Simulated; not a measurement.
V3Si (Pm-3n): the Drude term of Re ε in the infrared

Re ε of V3Si (Pm-3n) at low photon energies is read from one computed spectrum; the carriers' damping was typed as γ = 0.05 eV.

The structure is cubic, space group Pm-3n (No. 223). Conventional cell: a = 4.732 Å, b = 4.732 Å, c = 4.732 Å, α = 90.00°, β = 90.00°, γ = 90.00°. V on site c is surrounded by 2 V at 2.37 Å and 4 Si at 2.65 Å. Si on site a has 12 V at 2.65 Å as nearest neighbours.

Method: PBE, independent particles, k-mesh 6×6×6 with interpolation inside its cells, Gaussian parameter 0.15 eV.

Launch of the response step: `dft run input.yaml --threads 4 --pin off --max-ram 8192MiB --backend cpu --events-out ev --progress --plain --runs-dir out`. The run took 2.0 min, on 4 threads of AMD EPYC (Zen 3), on a shared host.

```tsv
photon energy E (eV)	wavelength (µm)	Re ε
0.25	4.96	-122.1
0.30	4.13	-92.5
0.35	3.54	-69.9
0.40	3.10	-53.2
0.50	2.48	-32.4
0.60	2.07	-16.8
0.70	1.77	?
```

A Drude term over a constant background gives Re ε = ε_b − ωp²/(E² + γ²), linear in 1/(E² + γ²).

Working, on the rows shown:

| x = 1/(E² + γ²) (eV⁻²) | y = Re ε |
| --- | --- |
| 15.3846 | -122.1 |
| 10.8108 | -92.5 |
| 8 | -69.9 |
| 6.15385 | -53.2 |
| 3.9604 | -32.4 |
| 2.75862 | -16.8 |

Means: x̄ = 7.8447, ȳ = -64.483. Σ(x − x̄)(y − ȳ) = -904.6, Σ(x − x̄)² = 109.5. Slope = -904.6 / 109.5 = -8.262; intercept = ȳ − slope · x̄ = 0.32998. The line misses the rows shown by at most 5.7.

What does the fit predict for the withheld row, and how well does it do?

At x = 2.0305 the line gives y = -16.446. The run gave -0.6, so the extrapolation is off by 16, 13 % of the range in the table. Beyond its data the fit drifts from the curve.

Refitted with all rows, the slope is -8.832 and the intercept 6.594. These give ωp = √(−slope) = 2.97 eV, against 3.33 eV from the program's Fermi-surface sum, and an intercept of 6.6. Taking the program's Drude term off the rows leaves 48 at the lowest energy and 22 at the highest, so the background isn't constant: interband transitions lie in or near the window, and neither fitted number can be trusted. The values come from a sum over the points of one k-mesh and carry its error, which is largest for Fermi-surface quantities.

[Logs are printed without paths, hosts, clocks, repeated set-up lines and the standing remarks that a program may print on its own settings, such as how far it seeks lower states.]
